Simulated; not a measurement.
**SnO2 (Cassiterite): deformation potentials from strained cells**

Aim: how do the band edges of SnO2 (Cassiterite) move and split under small strains? The cell was relaxed beforehand at this level; its volume lies 2.1 % over that of the starting entry.

Main program and level: unnamed code; DFT PBEsol, scalar-relativistic, plane waves, PAW; PAW set soft_1.

**What experiment says.**

For SnO2, rutile (undoped SnO2, earlier work), “Experimental TDPAC and Theoretical DFT Study of Structural, Electronic, and Hyperfine Properties in (111In-->) 111Cd-Doped SnO2 Semiconductor: Ab Initio Modeling of the Electron-Capture-Decay After-Effects Phenomenon” (2018, arxiv:1804.02786) quotes earlier work: lattice constant a (a = b) 4.7374 ± 0.0001 Å [Literature value quoted as input for the supercell; measurement temperature not stated]; lattice constant c 3.1864 ± 0.0001 Å [Literature value quoted as input for the supercell; measurement temperature not stated].

“Study on the Photocatalytic Properties of Flower-Shaped SnO2” (2022, pmc:9565917) quotes from earlier work for SnO2, rutile (bulk crystal): band gap (experimental gap quoted from earlier work) 3.6 eV [literature value quoted in passing in the paper's theory part; sample, method and …].

## (1) Set-up

Symmetry: P4_2/mnm, No. 136, tetragonal system. Conventional cell: a = 4.769 Å, b = 4.769 Å, c = 3.211 Å, α = 90.00°, β = 90.00°, γ = 90.00°. Sn has 6 O at 2.07 Å nearest. Nearest to O lie 3 Sn at 2.07 Å. Farther neighbours and most contacts between anions are not listed.

As a file:

```cif
data_structure
_symmetry_space_group_name_H-M 'P4_2/mnm'
_symmetry_Int_Tables_number 136
_cell_length_a 4.7687
_cell_length_b 4.7687
_cell_length_c 3.2113
_cell_angle_alpha 90.000
_cell_angle_beta 90.000
_cell_angle_gamma 90.000
_cell_volume 73.03
loop_
_atom_site_label
_atom_site_type_symbol
_atom_site_symmetry_multiplicity
_atom_site_Wyckoff_symbol
_atom_site_fract_x
_atom_site_fract_y
_atom_site_fract_z
_atom_site_occupancy
Sn1 Sn 2 a 0.00000 0.00000 0.00000 1
O1 O 4 f 0.30630 0.30630 0.00000 1
```

## (2) Tight relaxation

The runs that follow take small differences, which need a base closer to rest than an ordinary relaxation gives.

The input, input.yaml:

```yaml
crystal:
  lattice:
    - [4.7687023454, 0.0, 0.0]
    - [0.0, 4.7687023454, 0.0]
    - [0.0, 0.0, 3.2112763929]
  atoms:
    - { symbol: Sn, position: [0.0, 0.0, 0.0] }
    - { symbol: Sn, position: [0.5, 0.5, 0.5] }
    - { symbol: O, position: [0.3062982697, 0.3062982697, 0.0] }
    - { symbol: O, position: [0.1937017303, 0.8062982697, 0.5] }
    - { symbol: O, position: [0.6937017303, 0.6937017303, 0.0] }
    - { symbol: O, position: [0.8062982697, 0.1937017303, 0.5] }
kpoints:
  mp_grid: { grid: [6, 6, 8] }
hamiltonian:
  xc: pbesol
  pseudopotentials: { kind: paw, paw: { folder: soft_1 }, xc_functional: pbe }
scf:
  occupations: { method: fixed }
output:
  forces: true
  stress: true
  eigenvalues: true
basis:
  ecutwfc: 600.0
relax:
  adjacent_minimum: "off"
  f_tol: 0.001
  max_steps: 60
  cell: { stress_tol: 0.01 }
```

Run with:

```
> dft run input.yaml --threads 4 --pin off --max-ram 16384MiB --backend cpu --events-out ev --progress --plain --runs-dir out
```

Numbers of over 12 decimals in the logs are rounded to 6 here.

The log of the run:

```text
Engine: dft, aarch64-unknown-linux-gnu
Pseudopotentials: kind: paw
Pseudopotential: Sn, paw, valence charge 14, recommended cutoff 420 eV (normal), soft_1/Sn.paw
Pseudopotential: O, paw, valence charge 6, recommended cutoff 420 eV (normal), soft_1/O.paw
Functional definition: PBEsol
  exchange = pbesol_x
  correlation = pbesol_c
Crystal: 6 atoms, lattice volume = 73.026 Å³
[...]
cell:  # Å, volume = 73.0261 Å³
    - [4.7687023454, 0.0, 0.0]
    - [0.0, 4.7687023454, 0.0]
    - [0.0, 0.0, 3.2112763929]
  atoms:
    - { symbol: Sn, position: [0.0, 0.0, 0.0] }
    - { symbol: Sn, position: [0.500000, 0.500000, 0.500000] }
    - { symbol: O, position: [0.306298, 0.306298, 0.0] }
    - { symbol: O, position: [0.1937017303, 0.806298, 0.500000] }
    - { symbol: O, position: [0.693702, 0.693702, 0.0] }
    - { symbol: O, position: [0.806298, 0.1937017303, 0.500000] }
[key lines of the parts left out:]
SCF converged after 6 iterations
Free energy (F): -14143.252090 eV
Fermi energy:    9.127801 eV
P = ⅓ Tr σ = -0.0003 GPa (-0.003 kbar)
```

It took 6.3 s on 4 threads of Arm Neoverse V1, shared host; peak memory 0.5 GiB.

Little changed from the start: no atom moved by 0.005 Å and no cell edge by 0.1 %.

This step gave:

* free energy: -14143.2521 eV
* pressure: -3.03e-4 GPa
* energy per atom: -2357.2087 eV
* volume per atom: 12.17 Å³/atom
* VBM k: 0, 0, 0
* CBM k: 0, 0, 0
* gap on the ground-state mesh: 0.9249 eV
* direct gap on the ground-state mesh: 0.9249 eV

## (3) Effective masses

The curvature is taken from levels at small steps around each extremum, in 13 directions and at two step lengths.

input.yaml, the sections that differ from step 2:

```yaml
scf:
  occupations: { method: gaussian, width: 0.01 }
  n_extra_bands: 12
output:
  eigenvalues: true
  eigenstates:
    kpoints:
      - [0.0, 0.0, 0.0]
      - [0.0060717, 0.0, 0.0]
      - [0.0, 0.0060717, 0.0]
      - [0.0, 0.0, 0.004088724]
      - [0.004293341, 0.004293341, 0.0]
      - [0.004293341, -0.004293341, 0.0]
      - [0.004293341, 0.0, 0.002891165]
      - [0.004293341, 0.0, -0.002891165]
      [... 98 more points cut here ...]
checkpoint:
  read: start.run
  write: ck
  compress: false
  write_wavefunctions: false
  write_every: 100000
# crystal, kpoints, hamiltonian, basis: as in step 2
# relax: removed
```

The log of the run:

```text
Warning: checkpoint.read: basis.xc_grid differs: saved 2, current 1 (points along each axis for each point of the dense box; where the key is left out runs that use forces, runs that use the stress, dielectric runs by a finite field, finite-displacement phonons, runs of phonons.displacement_patterns under a GGA or a meta-GGA, phonons by method: dfpt, dielectric runs by the response, runs on support functions, runs on [...]
[...]
--- Band table (eV; the first three rows and the last of 50) ---
  k-point 0: bands = [... 22 lower, 7.8683, 8.3568, 8.3568, 9.1278, 10.0527, 14.9952, 15.1884, 15.1884, ... 8 higher]
  k-point 1: bands = [... 22 lower, 7.2996, 8.3866, 8.3866, 8.9992, 11.0471, 15.3033, 15.8348, 15.8348, ... 8 higher]
  k-point 2: bands = [... 22 lower, 6.5765, 8.2860, 8.2860, 8.6347, 12.6537, 15.7506, 17.2532, 17.2532, ... 8 higher]
  k-point 49: bands = [... 22 lower, 8.1730, 8.1730, 8.3108, 8.3108, 13.6953, 13.6953, 17.7565, 17.7565, ... 8 higher]
[key lines of the parts left out:]
SCF converged after 2 iterations
Free energy (F): -14143.252109 eV
Fermi energy:    9.590253 eV
```

Wall time 7.2 s (4 threads); peak memory 0.5 GiB; 28 s of CPU time.

Numbers from this step:

| Quantity | Value |
| --- | --- |
| gap | 0.9249 eV |
| least direct gap at the extrema | 0.9249 eV |

Principal masses from central differences at 0.008 and 0.03 1/Å; none where several bands meet, where no mass tensor could be fitted or where the gap at the point is too small for a parabola. Band extrema:

| band | point | k1 | k2 | k3 | valleys in the zone | degeneracy | E - E_VBM (eV) | direct gap there (eV) | m1 (m_e) | m2 (m_e) | m3 (m_e) | DOS mass of one valley (m_e) | conductivity mass (m_e) | non-parabolicity (1/eV) |
| --- | --- | --- | --- | --- | --- | --- | --- | --- | --- | --- | --- | --- | --- | --- |
| conduction | Γ | 0 | 0 | 0 | 1 | 1 | 0.9249 | 0.9249 | 0.168 | 0.186 | 0.186 | 0.18 | 0.18 | - |
| valence | Γ | 0 | 0 | 0 | 1 | 1 | 0 | 0.9249 | 1.26 | 1.26 | 1.75 | 1.41 | 1.39 | - |

The refined gap is 0.925 eV, within a few meV of the value on the ground-state mesh.

## (4) Strained cell: uniform, +0.5 %

Uniform scaling of the cell gives the volume potentials and the stiffness against it.

The cell differs from the one that the last finished run ended in (a 4.769 → 4.793 Å, b 4.769 → 4.793 Å, c 3.211 → 3.227 Å).

The input, input.yaml:

```yaml
crystal:
  lattice:
    - [4.7925458571, 0.0, 0.0]
    - [0.0, 4.7925458571, 0.0]
    - [0.0, 0.0, 3.2273327749]
  atoms:
    - { symbol: Sn, position: [0.0, 0.0, 0.0] }
    - { symbol: Sn, position: [0.5, 0.5, 0.5] }
    - { symbol: O, position: [0.3062982697, 0.3062982697, 0.0] }
    - { symbol: O, position: [0.1937017303, 0.8062982697, 0.5] }
    - { symbol: O, position: [0.6937017303, 0.6937017303, 0.0] }
    - { symbol: O, position: [0.8062982697, 0.1937017303, 0.5] }
kpoints:
  mp_grid: { grid: [4, 4, 6] }
hamiltonian:
  xc: pbesol
  pseudopotentials: { kind: paw, paw: { folder: soft_1 }, xc_functional: pbe }
scf:
  occupations: { method: gaussian, width: 0.01 }
  n_extra_bands: 8
output:
  forces: true
  stress: true
  eigenvalues: true
  eigenstates: { kpoints: [[0.0, 0.0, 0.0], [0.0, 0.0, 0.0]] }
  write_potential: true
  volumetric_format: npy
basis:
  ecutwfc: 600.0
relax:
  adjacent_minimum: "off"
  f_tol: 0.002
  max_steps: 30
```

The log of the run:

```text
[...]
F+E_penalty+E_count = -14143.24071142 eV   max|allowed force component| = 2.468e-5 eV/Å
  atoms:
    - { symbol: Sn, position: [0, 0, 0.0] }
    - { symbol: Sn, position: [0.500000, 0.500000, 0.500000] }
    - { symbol: O, position: [0.306664, 0.306664, 0.0] }
    - { symbol: O, position: [0.193336, 0.806664, 0.500000] }
    - { symbol: O, position: [0.693336, 0.693336, 0.0] }
    - { symbol: O, position: [0.806664, 0.193336, 0.500000] }
[key lines of the parts left out:]
SCF converged after 2 iterations
Free energy (F): -14143.240711 eV
Fermi energy:    9.290288 eV
P = ⅓ Tr σ = -2.8349 GPa (-28.349 kbar)
```

It took 5.5 s on 4 threads; peak memory 0.46 GiB.

No atom moved by 0.005 Å in the relaxation.

A gap read on the k-mesh alone can miss the band edges.

From the run's Fermi level; bands 1 to 26 are filled. Levels at the listed points:

| k1 | k2 | k3 | band 24 (eV) | band 25 (eV) | band 26 (eV) | band 27 (eV) | band 28 (eV) | band 29 (eV) |
| --- | --- | --- | --- | --- | --- | --- | --- | --- |
| 0 | 0 | 0 | -1.14 | -1.14 | -0.3829 | 0.3829 | 5.335 | 5.6 |
| 0 | 0 | 0 | -1.14 | -1.14 | -0.3829 | 0.3829 | 5.335 | 5.6 |

The pressure is -2.83 GPa.

## (5) Strained cell: uniform, -0.5 %

The opposite sign, so that central differences cancel the even orders.

The cell differs from the one that the last finished run ended in (a 4.793 → 4.745 Å, b 4.793 → 4.745 Å, c 3.227 → 3.195 Å).

input.yaml, as its differences from that of step 4:

```diff
@@ -2,5 +2,5 @@
   lattice:
-    - [4.7925458571, 0.0, 0.0]
-    - [0.0, 4.7925458571, 0.0]
-    - [0.0, 0.0, 3.2273327749]
+    - [4.7448588337, 0.0, 0.0]
+    - [0.0, 4.7448588337, 0.0]
+    - [0.0, 0.0, 3.1952200109]
   atoms:
```

The log of the run:

```text
[...]
Crystal: 6 atoms, lattice volume = 71.936 Å³
Basis set: ecut = 600 eV, 2425 PW (Γ), exchange–correlation on 80×80×54 points (8 copies of the dense FFT grid, shifted against one another)
Bands: 34, of which v1, the nominal top of the filled ones, is band 26 counted from 1 (25 counted from 0)
Symmetry: 16 space group operations
[...]
--- Relaxed structure (3 steps of the walk, 3 accepted, 0 SCFs on fresh bases) ---
  F+E_penalty+E_count = -14143.24062205 eV   max|allowed force component| = 1.595e-5 eV/Å
  atoms:
    - { symbol: Sn, position: [0, 0, 0.0] }
    - { symbol: Sn, position: [0.5, 0.5, 0.5] }
    - { symbol: O, position: [0.305956, 0.305956, 0.0] }
    - { symbol: O, position: [0.194044, 0.805956, 0.5] }
    - { symbol: O, position: [0.694044, 0.694044, 0.0] }
    - { symbol: O, position: [0.805956, 0.194044, 0.5] }
[key lines of the parts left out:]
SCF converged after 4 iterations
Free energy (F): -14143.240622 eV
Fermi energy:    9.897388 eV
P = ⅓ Tr σ = 3.0200 GPa (30.200 kbar)
```

Elapsed: 4.6 s, on 4 threads; peak memory 0.45 GiB; 17 s of CPU time.

No atom moved by 0.005 Å in the relaxation.

From the run's Fermi level; bands 1 to 26 are filled. Levels at the listed points:

| k1 | k2 | k3 | band 24 (eV) | band 25 (eV) | band 26 (eV) | band 27 (eV) | band 28 (eV) | band 29 (eV) |
| --- | --- | --- | --- | --- | --- | --- | --- | --- |
| 0 | 0 | 0 | -1.329 | -1.329 | -0.544 | 0.544 | 5.473 | 5.594 |
| 0 | 0 | 0 | -1.329 | -1.329 | -0.544 | 0.544 | 5.473 | 5.594 |

The pressure is 3.02 GPa.

## (6) Strained cell: along x, +0.5 %

A stretch along x gives the potentials and stresses for that axis.

The cell differs from the one that the last finished run ended in (a 4.745 → 4.793 Å, b 4.745 → 4.769 Å, c 3.195 → 3.211 Å).

input.yaml, as its differences from that of step 5:

```diff
@@ -2,5 +2,5 @@
   lattice:
-    - [4.7448588337, 0.0, 0.0]
-    - [0.0, 4.7448588337, 0.0]
-    - [0.0, 0.0, 3.1952200109]
+    - [4.7925458571, 0.0, 0.0]
+    - [0.0, 4.7687023454, 0.0]
+    - [0.0, 0.0, 3.2112763929]
   atoms:
```

The log of the run:

```text
[...]
Crystal: 6 atoms, lattice volume = 73.391 Å³
Basis set: ecut = 600 eV, 2457 PW (Γ), exchange–correlation on 80×80×54 points (8 copies of the dense FFT grid, shifted against one another)
Bands: 34, of which v1, the nominal top of the filled ones, is band 26 counted from 1 (25 counted from 0)
Symmetry: 8 space group operations
[...]
--- Relaxed structure (3 steps of the walk, 3 accepted, 0 SCFs on fresh bases) ---
  F+E_penalty+E_count = -14143.24932938 eV   max|allowed force component| = 1.096e-3 eV/Å
  atoms:
    - { symbol: Sn, position: [0, 0, 0] }
    - { symbol: Sn, position: [0.500000, 0.5, 0.5] }
    - { symbol: O, position: [0.307005, 0.305754, 0] }
    - { symbol: O, position: [0.192995, 0.805754, 0.5] }
    - { symbol: O, position: [0.692995, 0.694246, 0] }
    - { symbol: O, position: [0.807005, 0.194246, 0.5] }
[key lines of the parts left out:]
SCF converged after 5 iterations
Free energy (F): -14143.249329 eV
Fermi energy:    9.493147 eV
P = ⅓ Tr σ = -0.8957 GPa (-8.957 kbar)
```

Elapsed: 6.6 s, on 4 threads; peak memory 0.48 GiB; 24 s of CPU time.

Hardly anything moved in the relaxation; the energy changed by under 0.2 meV an atom.

From the run's Fermi level; bands 1 to 26 are filled. Levels at the listed points:

| k1 | k2 | k3 | band 24 (eV) | band 25 (eV) | band 26 (eV) | band 27 (eV) | band 28 (eV) | band 29 (eV) |
| --- | --- | --- | --- | --- | --- | --- | --- | --- |
| 0 | 0 | 0 | -1.22 | -1.198 | -0.4396 | 0.4396 | 5.401 | 5.597 |
| 0 | 0 | 0 | -1.22 | -1.198 | -0.4396 | 0.4396 | 5.401 | 5.597 |

## (7) Strained cell: along x, -0.5 %

The same strain reversed: the difference of the two runs gives the linear term.

The cell differs from the one that the last finished run ended in (a 4.793 → 4.745 Å).

input.yaml, as its differences from that of step 6:

```diff
@@ -2,3 +2,3 @@
   lattice:
-    - [4.7925458571, 0.0, 0.0]
+    - [4.7448588337, 0.0, 0.0]
     - [0.0, 4.7687023454, 0.0]
```

The log of the run:

```text
[...]
Crystal: 6 atoms, lattice volume = 72.661 Å³
Basis set: ecut = 600 eV, 2437 PW (Γ), exchange–correlation on 80×80×54 points (8 copies of the dense FFT grid, shifted against one another)
Bands: 34, of which v1, the nominal top of the filled ones, is band 26 counted from 1 (25 counted from 0)
Symmetry: 8 space group operations
[...]
--- Relaxed structure (3 steps of the walk, 3 accepted, 0 SCFs on fresh bases) ---
  F+E_penalty+E_count = -14143.24939557 eV   max|allowed force component| = 1.202e-3 eV/Å
  atoms:
    - { symbol: Sn, position: [0, 0.0, 0.0] }
    - { symbol: Sn, position: [0.5, 0.5, 0.5] }
    - { symbol: O, position: [0.305489, 0.306966, 0.0] }
    - { symbol: O, position: [0.194511, 0.806966, 0.5] }
    - { symbol: O, position: [0.694511, 0.693034, 0.0] }
    - { symbol: O, position: [0.805489, 0.193034, 0.5] }
[key lines of the parts left out:]
SCF converged after 6 iterations
Free energy (F): -14143.249396 eV
Fermi energy:    9.688958 eV
P = ⅓ Tr σ = 0.8753 GPa (8.753 kbar)
```

Wall time 6.7 s (4 threads); peak memory 0.48 GiB.

Hardly anything moved in the relaxation; the energy changed by under 0.2 meV an atom.

From the run's Fermi level; bands 1 to 26 are filled. Levels at the listed points:

| k1 | k2 | k3 | band 24 (eV) | band 25 (eV) | band 26 (eV) | band 27 (eV) | band 28 (eV) | band 29 (eV) |
| --- | --- | --- | --- | --- | --- | --- | --- | --- |
| 0 | 0 | 0 | -1.268 | -1.246 | -0.4857 | 0.4857 | 5.407 | 5.569 |
| 0 | 0 | 0 | -1.268 | -1.246 | -0.4857 | 0.4857 | 5.407 | 5.569 |

## (8) Strained cell: along z, +0.5 %

A stretch along z gives the potentials and stresses for that axis.

The cell differs from the one that the last finished run ended in (a 4.745 → 4.769 Å, c 3.211 → 3.227 Å).

input.yaml, as its differences from that of step 7:

```diff
@@ -2,5 +2,5 @@
   lattice:
-    - [4.7448588337, 0.0, 0.0]
+    - [4.7687023454, 0.0, 0.0]
     - [0.0, 4.7687023454, 0.0]
-    - [0.0, 0.0, 3.2112763929]
+    - [0.0, 0.0, 3.2273327749]
   atoms:
```

The log of the run:

```text
[...]
Crystal: 6 atoms, lattice volume = 73.391 Å³
Basis set: ecut = 600 eV, 2449 PW (Γ), exchange–correlation on 80×80×54 points (8 copies of the dense FFT grid, shifted against one another)
Bands: 34, of which v1, the nominal top of the filled ones, is band 26 counted from 1 (25 counted from 0)
Symmetry: 16 space group operations
[...]
--- Relaxed structure (3 steps of the walk, 3 accepted, 0 SCFs on fresh bases) ---
  F+E_penalty+E_count = -14143.24832346 eV   max|allowed force component| = 6.296e-6 eV/Å
  atoms:
    - { symbol: Sn, position: [0, 0, 0.0] }
    - { symbol: Sn, position: [0.5, 0.5, 0.5] }
    - { symbol: O, position: [0.306514, 0.306514, 0.0] }
    - { symbol: O, position: [0.193486, 0.806514, 0.5] }
    - { symbol: O, position: [0.693486, 0.693486, 0.0] }
    - { symbol: O, position: [0.806514, 0.193486, 0.5] }
[key lines of the parts left out:]
SCF converged after 4 iterations
Free energy (F): -14143.248323 eV
Fermi energy:    9.483443 eV
P = ⅓ Tr σ = -1.1559 GPa (-11.559 kbar)
```

The job ended after 4.5 s (4 threads; peak memory 0.46 GiB; 17 s of CPU time).

From the run's Fermi level; bands 1 to 26 are filled. Levels at the listed points:

| k1 | k2 | k3 | band 24 (eV) | band 25 (eV) | band 26 (eV) | band 27 (eV) | band 28 (eV) | band 29 (eV) |
| --- | --- | --- | --- | --- | --- | --- | --- | --- |
| 0 | 0 | 0 | -1.187 | -1.187 | -0.4279 | 0.4279 | 5.342 | 5.574 |
| 0 | 0 | 0 | -1.187 | -1.187 | -0.4279 | 0.4279 | 5.342 | 5.574 |

(Continued in part 2 of 2.)

[Launcher and loader lines and one remark on files are left out of these logs.]

[Logs are printed without paths, hosts, clocks, repeated set-up lines and the standing remarks that a program may print on its own settings, such as how far it seeks lower states.]

[Hosts, paths, dates, database ids (printed as entryN), source tags and the programs' standing remarks are cut or masked in the printed files.]
